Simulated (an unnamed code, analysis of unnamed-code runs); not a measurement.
**MgS(100): segregation of V_Mg**

How does the energy of V_Mg change with depth under the (100) face of MgS? Model: a cell of 72 host atoms with 1 Mg taken out, a symmetric slab with vacuum.

Main program and level: unnamed code; plane-wave PAW DFT, PBE; a slab with vacuum, neutral defects.

Most raw output is cut from this account.

**1. The structure**

The cell holds 71 atoms: 35 Mg and 36 S. Cell: a = 11.050 Å, b = 11.050 Å, c = 21.000 Å, α = 90.0°, β = 90.0°, γ = 90.0°. It derives from MgS (space group Fm-3m), repeated 3×3×1. Vacuum lies along c. Nearest the centre at fractional (0.667, 0.667, 0.680): S38 at 2.52 Å, S47 at 2.61 Å, S63 at 2.61 Å, S39 at 2.61 Å, S71 at 2.62 Å, Mg43 at 3.54 Å, Mg35 at 3.54 Å, Mg59 at 3.54 Å.

Coordinates:

```xyz
71
Lattice="11.0495 0.0000 0.0000 0.0000 11.0495 0.0000 0.0000 0.0000 21.0000" Properties=species:S:1:pos:R:3
Mg    3.6884    3.6869    9.1075
Mg    1.8499    1.8427    6.7046
Mg    3.6870    3.6847   14.2890
Mg    1.8458    1.8441   11.8876
S     3.6899    3.6861    6.4841
S     1.8474    1.8437    9.2234
S     3.6880    3.6845   11.7693
S     1.8454    1.8430   14.5112
Mg    3.6872    7.3698    9.1052
Mg    1.8455    5.5266    6.7022
Mg    3.6856    7.3678   14.2872
Mg    1.8460    5.5269   11.8842
S     3.6897    7.3681    6.4816
S     1.8467    5.5272    9.2214
S     3.6872    7.3683   11.7680
S     1.8462    5.5255   14.5084
Mg    3.6891   11.0522    9.1092
Mg    1.8487    9.2105    6.7018
Mg    3.6864   11.0520   14.2896
Mg    1.8454    9.2107   11.8846
S     3.6902   11.0513    6.4848
S     1.8464    9.2104    9.2217
S     3.6878   11.0517   11.7700
S     1.8453    9.2085   14.5080
Mg    7.3709    3.6875    9.1052
Mg    5.5322    1.8440    6.7035
Mg    7.3697    3.6851   14.2874
Mg    5.5299    1.8443   11.8865
S     7.3735    3.6862    6.4811
S     5.5301    1.8455    9.2230
S     7.3704    3.6863   11.7682
S     5.5290    1.8421   14.5099
Mg    7.3717    7.3699    9.1063
Mg    5.5319    5.5276    6.7030
Mg    5.5285    5.5276   11.8837
S     7.3740    7.3704    6.4814
S     5.5301    5.5295    9.2224
S     7.3707    7.3701   11.7694
S     5.5287    5.5258   14.5074
Mg    7.3715   11.0533    9.1062
Mg    5.5316    9.2095    6.7034
Mg    7.3710   11.0509   14.2898
Mg    5.5281    9.2105   11.8857
S     7.3725   11.0528    6.4825
S     5.5314    9.2109    9.2227
S     7.3711   11.0531   11.7703
S     5.5278    9.2095   14.5092
Mg   11.0554    3.6848    9.1066
Mg    9.2155    1.8422    6.7031
Mg   11.0515    3.6863   14.2897
Mg    9.2115    1.8453   11.8856
S    11.0561    3.6826    6.4821
S     9.2137    1.8450    9.2227
S    11.0541    3.6865   11.7702
S     9.2123    1.8457   14.5088
Mg   11.0538    7.3687    9.1041
Mg    9.2147    5.5262    6.7012
Mg   11.0528    7.3681   14.2859
Mg    9.2113    5.5283   11.8840
S    11.0554    7.3675    6.4803
S     9.2135    5.5272    9.2210
S    11.0540    7.3694   11.7670
S     9.2113    5.5293   14.5075
Mg   11.0553   11.0526    9.1068
Mg    9.2143    9.2115    6.7033
Mg   11.0540   11.0508   14.2887
Mg    9.2124    9.2117   11.8853
S    11.0565   11.0501    6.4819
S     9.2136    9.2112    9.2226
S    11.0541   11.0536   11.7695
S     9.2128    9.2122   14.5089
```

The cell's shortest repeat is 11.0 Å.

**2. The clean slab**

The slab is cut stoichiometric, symmetric and without a dipole, at the in-plane lattice of the database's bulk structure, and all its atoms relax. Miller indices refer to pymatgen's conventional standard cell, whose axes can be ordered otherwise than in the space-group symbol.

Contents of slab/input.yaml:

```yaml
crystal:
  lattice:
    - [3.683174, 0.0, 0.0]
    - [0.0, 3.683174, 0.0]
    - [0.0, 0.0, 21.0]
  atoms:
    - { symbol: Mg, position: [1.0, 1.0, 0.4379905] }
    - { symbol: Mg, position: [0.5, 0.5, 0.3139716] }
    - { symbol: Mg, position: [1.0, 1.0, 0.6860284] }
    - { symbol: Mg, position: [0.5, 0.5, 0.5620095] }
    - { symbol: S, position: [1.0, 1.0, 0.3139716] }
    - { symbol: S, position: [0.5, 0.5, 0.4379905] }
    - { symbol: S, position: [1.0, 1.0, 0.5620095] }
    - { symbol: S, position: [0.5, 0.5, 0.6860284] }
basis:
  ecutwfc: 420
  xc_grid: 2
hamiltonian:
  xc: pbe
  pseudopotentials: { kind: paw, paw: { folder: soft_1 } }
kpoints:
  mp_grid: { grid: [6, 6, 1] }
scf:
  occupations: { method: fermi_dirac, width: 0.01 }
  max_iter: 80
relax:
  f_tol: 0.01
  max_steps: 100
  random_displacement: { amplitude: 0.03, seed: 8506 }
output:
  forces: true
  eigenvalues: true
```

Command:

```sh
> dft run input.yaml --threads 32 --pin off --max-ram 84787MiB --backend cuda --events-out ev --progress --plain --runs-dir out --max-vram 78GiB
```

Wall time 8.4 s (1 × NVIDIA GB200 with 32 threads of Arm Neoverse V2, shared host); peak memory 1.1 GiB.

Relaxation path:

```
step  energy less that of the first step (eV)  largest force component (eV/Å)
   1                                   0.0000                          0.6628
   2                                  -0.1385                          0.3460
   3                                  -0.1502                          0.2336
   4                                  -0.1679                          0.0310
   5                                  -0.1687                          0.0194
   6                                  -0.1690                          0.0042
```

The atoms that moved most (Å, from the sites as typed, ahead of the random displacement, the mean shift of all atoms taken out):

```csv
atom,dx,dy,dz,length
Mg2,0.000,0.000,0.113,0.113
Mg3,0.000,0.000,-0.113,0.113
S5,0.000,0.000,-0.105,0.105
S8,0.000,0.000,0.105,0.105
Mg1,0.000,0.000,-0.086,0.086
Mg4,0.000,0.000,0.086,0.086
S6,0.000,0.000,0.028,0.028
S7,0.000,0.000,-0.028,0.028
```

With the common shift taken out, atoms move by up to 0.11 Å from the bulk-cut sites, and by up to 0.11 Å along the normal.

On a dense mesh the slab's energy differs by under 1 meV an atom, so the sampling is kept; the layers are compared at one sampling, where most of this error should cancel, which was not tested.

**3. Does the supercell reconstruct?**

The clean supercell is relaxed from displaced atoms, since a reconstruction that only the larger cell allows would otherwise be counted to the defect.

Contents of pristine.relax/input.yaml:

```yaml
crystal:
  lattice:
    - [11.049522, 0.0, 0.0]
    - [0.0, 11.049522, 0.0]
    - [0.0, 0.0, 21.0]
  atoms:
    - { symbol: Mg, position: [0.33378545, 0.33356242, 0.433711] }
    - { symbol: Mg, position: [0.16711578, 0.16689315, 0.31914859] }
    - { symbol: Mg, position: [0.33374773, 0.33356682, 0.68043823] }
    - { symbol: Mg, position: [0.16712451, 0.16690176, 0.56587572] }
[... 62 atom lines left out ...]
    - { symbol: Mg, position: [1.0004144, 1.00023349, 0.68043823] }
    - { symbol: Mg, position: [0.83379118, 0.83356842, 0.56587572] }
    - { symbol: S, position: [1.00045685, 1.00022264, 0.30874131] }
    - { symbol: S, position: [0.83379593, 0.83355645, 0.43910797] }
    - { symbol: S, position: [1.00047171, 1.00022753, 0.5604788] }
    - { symbol: S, position: [0.83378912, 0.83356367, 0.69084534] }
basis:
  ecutwfc: 420
  xc_grid: 2
hamiltonian:
  xc: pbe
  pseudopotentials: { kind: paw, paw: { folder: soft_1 } }
kpoints:
  mp_grid: { grid: [2, 2, 1] }
scf:
  occupations: { method: fermi_dirac, width: 0.01 }
  max_iter: 80
output:
  forces: true
relax:
  f_tol: 0.015
  max_steps: 80
  random_displacement: { amplitude: 0.05, seed: 8515 }
```

Wall time 4.2 s (1 × NVIDIA GB200 with 32 threads); peak memory 1.5 GiB; 17 s of CPU time.

Atoms end at most 0.00 Å from the small cell's positions, so the small cell's structure is at least a local minimum.

**4. The defect, layer by layer**

Each layer's defect is relaxed from random displacements, at more than one total moment, because the electrons or holes left behind may pair or not. Layer 1 is shown in full.

Contents of layer1_M0.relax/input.yaml:

```yaml
crystal:
  lattice:
    - [11.049522, 0.0, 0.0]
    - [0.0, 11.049522, 0.0]
    - [0.0, 0.0, 21.0]
  atoms:
    - { symbol: Mg, position: [0.33380828, 0.33367411, 0.43368953] }
    - { symbol: Mg, position: [0.16742229, 0.16677186, 0.31926833] }
    - { symbol: Mg, position: [0.33367534, 0.33347441, 0.68042677] }
    - { symbol: Mg, position: [0.16704415, 0.16689599, 0.56607413] }
    - { symbol: S, position: [0.33394421, 0.33359661, 0.30876828] }
    - { symbol: S, position: [0.16719276, 0.16685632, 0.43921017] }
    - { symbol: S, position: [0.33377167, 0.33345705, 0.5604431] }
    - { symbol: S, position: [0.16701175, 0.16679609, 0.6910079] }
[... 59 atom lines left out ...]
    - { symbol: S, position: [1.00063473, 1.00005494, 0.30866354] }
    - { symbol: S, position: [0.83384998, 0.83363076, 0.43917036] }
    - { symbol: S, position: [1.00041677, 1.00036595, 0.56045267] }
    - { symbol: S, position: [0.83376932, 0.83371523, 0.69090168] }
basis:
  ecutwfc: 420
  xc_grid: 2
hamiltonian:
  xc: pbe
  pseudopotentials: { kind: paw, paw: { folder: soft_1 } }
kpoints:
  mp_grid: { grid: [2, 2, 1] }
scf:
  occupations: { method: fermi_dirac, width: 0.01 }
  max_iter: 80
output:
  forces: true
relax:
  f_tol: 0.03
  max_steps: 90
  random_displacement: { amplitude: 0.05, seed: 8507 }
```

It took 12 s on 1 × NVIDIA GB200 with 32 threads; peak memory 1.4 GiB; 33 s of CPU time.

Relaxation path:

| step | energy less that of the first step (eV) | largest force component (eV/Å) |
| --- | --- | --- |
| 1 | 0.0000 | 0.5784 |
| 2 | -0.5907 | 0.2311 |
| 3 | -0.7155 | 0.0371 |
| 4 | -0.7185 | 0.0198 |

The atoms that moved most (Å, from the sites as typed, ahead of the random displacement, the mean shift of all atoms taken out):

```csv
atom,dx,dy,dz,length
S63,0.102,-0.101,0.000,0.143
S47,-0.098,0.102,-0.001,0.141
S71,0.099,0.097,-0.002,0.138
S39,-0.098,-0.097,-0.001,0.138
Mg43,0.037,-0.035,0.055,0.075
Mg35,0.037,0.034,0.055,0.075
Mg67,-0.034,-0.036,0.054,0.073
Mg59,-0.032,0.033,0.057,0.073
```

The atoms nearest to the centre after the run:

```csv
atom,distance (Å)
S38,2.576
S39,2.745
S63,2.750
S47,2.759
S71,2.760
Mg35,3.468
Mg59,3.471
Mg43,3.475
Mg67,3.480
```

All relaxations:

| layer | depth (Å) | moment (μB) | outcome | structures computed | largest displacement from the input (Å) | time |
| --- | --- | --- | --- | --- | --- | --- |
| 1 | 0.22 | 0 | converged | 4 | 0.14 | 12 s |
| 1 | 0.22 | 2 | converged | 4 | 0.13 | 9.7 s |
| 2 | 2.63 | 0 | converged | 5 | 0.43 | 9.6 s |
| 2 | 2.63 | 2 | converged | 6 | 0.42 | 18 s |

The relaxation ends 10 meV an atom lower than the displaced start, with a largest force component of 0.020 eV/Å.

**5. Energies and states**

Single points on the relaxed structures give the energies, all at one sampling, and show where the defect's states lie.

Contents of layer1_M2.point.pbe/input.yaml:

```yaml
crystal:
  lattice:
    - [11.049522, 0.0, 0.0]
    - [0.0, 11.049522, 0.0]
    - [0.0, 0.0, 21.0]
  atoms:
    - { symbol: Mg, position: [0.33399507, 0.33396664, 0.43344556] }
    - { symbol: Mg, position: [0.1670587, 0.16758392, 0.31815175] }
[... 35 atom lines left out ...]
    - { symbol: S, position: [0.66716711, 0.66776725, 0.55886668] }
    - { symbol: S, position: [0.49179378, 0.4929654, 0.69075998] }
[... 7 atom lines left out ...]
    - { symbol: S, position: [0.49173719, 0.84285756, 0.69075993] }
[... 11 atom lines left out ...]
    - { symbol: Mg, position: [0.83101751, 0.50393543, 0.56848898] }
[... 3 atom lines left out ...]
    - { symbol: S, position: [0.8421171, 0.49275176, 0.69100639] }
[... 7 atom lines left out ...]
    - { symbol: S, position: [0.84162533, 0.84271804, 0.69073136] }
basis:
  ecutwfc: 420
  xc_grid: 2
hamiltonian:
  xc: pbe
  pseudopotentials: { kind: paw, paw: { folder: soft_1 } }
kpoints:
  mp_grid: { grid: [2, 2, 1] }
magnetization:
  spin_polarized: true
  initial_magnetization: 2
  spin_locking: { lock_magnetization: hard }
scf:
  occupations: { method: fermi_dirac, width: 0.01 }
  max_iter: 80
output:
  forces: true
  eigenvalues: true
  eigenstates: { localisation: true }
  populations: true
checkpoint:
  write: "../layer1_M2.point.pbe.run"
  compress: false
  write_wavefunctions: false
  write_every: 100000
```

Elapsed: 10 s, on 1 × NVIDIA GB200 with 32 threads; peak memory 4.2 GiB.

States next to the filling edge at the first k-point, on the run's own zero (eigenstates.tsv). The participation number counts the atoms that a state is spread over, of 71; bands count from 0.

```csv
spin,band,energy (eV),occupation,participation,largest share on,share
down,275,-0.010,1.00,11.7,S13,0.16
down,276,-0.003,1.00,11.3,S29,0.16
down,277,0.007,1.00,17.3,S68,0.10
down,278,0.058,1.00,23.6,S16,0.07
down,279,0.061,1.00,23.6,S55,0.07
down,280,0.083,1.00,24.6,S71,0.08
down,281,0.263,0.00,15.4,S63,0.14
down,282,0.265,0.00,15.2,S71,0.15
down,283,0.420,0.00,10.2,S39,0.15
down,284,3.413,0.00,34.4,Mg10,0.05
down,285,3.537,0.00,37.0,Mg27,0.06
up,278,0.018,1.00,27.8,S52,0.08
up,279,0.028,1.00,30.2,S6,0.06
up,280,0.029,1.00,31.3,S6,0.06
up,281,0.113,1.00,38.1,S71,0.05
up,282,0.114,1.00,37.2,S63,0.05
up,283,0.140,1.00,15.8,S39,0.12
up,284,3.408,0.00,34.6,Mg10,0.05
up,285,3.526,0.00,36.7,Mg27,0.06
up,286,4.124,0.00,61.7,Mg27,0.04
up,287,4.129,0.00,24.8,Mg18,0.10
up,288,4.133,0.00,25.0,Mg26,0.10
```

Under PBE, periodic cell with vacuum at the first k-point of a 2×2×1 Γ-centred mesh, the highest filled state is spin up, spread over 16 of 71 atoms, and the lowest empty one, 0.12 eV above it, is spin down, spread over 15 of 71 atoms.

The largest moments in the atoms' spheres: S39 0.19, S71 0.18, S47 0.18, S63 0.18, S38 0.09, S16 0.08 μB.

Against the clean slab and Mg (hcp):

```csv
layer,depth (Å),total moment (μB),formation energy (eV),against the deepest layer (eV)
1,0.22,0,5.10,-0.27
1,0.22,2,5.04,-0.33
2,2.63,0,5.38,0.01
2,2.63,2,5.37,0.00
```

**6. Summary of results**

```
highest less deepest of the layers obtained (PBE) : -0.33 eV
layer of the lowest energy (PBE)                  : 1
```

What this shows: Under PBE V_Mg is 0.33 eV lower in layer 1 than in layer 2, 2.6 Å down, so it segregates to the surface. At 600 K the Boltzmann factor between the best layer and the deepest is about 554 a site, entropy of vibration left out. The clean slab's gap at this sampling is 2.93 eV. Limits: neutral states alone; one site a layer, which need not be the same crystallographic site in every layer, at most four layers; one defect on one side of the slab, 11.0 Å from its images and with no dipole correction; the deepest layer of so thin a slab is not yet bulk, and the thickness was not varied; the in-plane lattice is the database's, not relaxed here; no adsorbates, no temperature.

[Logs are printed without paths, hosts, clocks, repeated set-up lines and the standing remarks that a program may print on its own settings, such as how far it seeks lower states.]

[Hosts, paths, dates, database ids (printed as entryN), source tags and the programs' standing remarks are cut or masked in the printed files.]

[Maps of the electrostatic potential energy from the unnamed code leave out the sawtooth potential of an applied field or a dipole correction, so their vacuum need not be flat.]
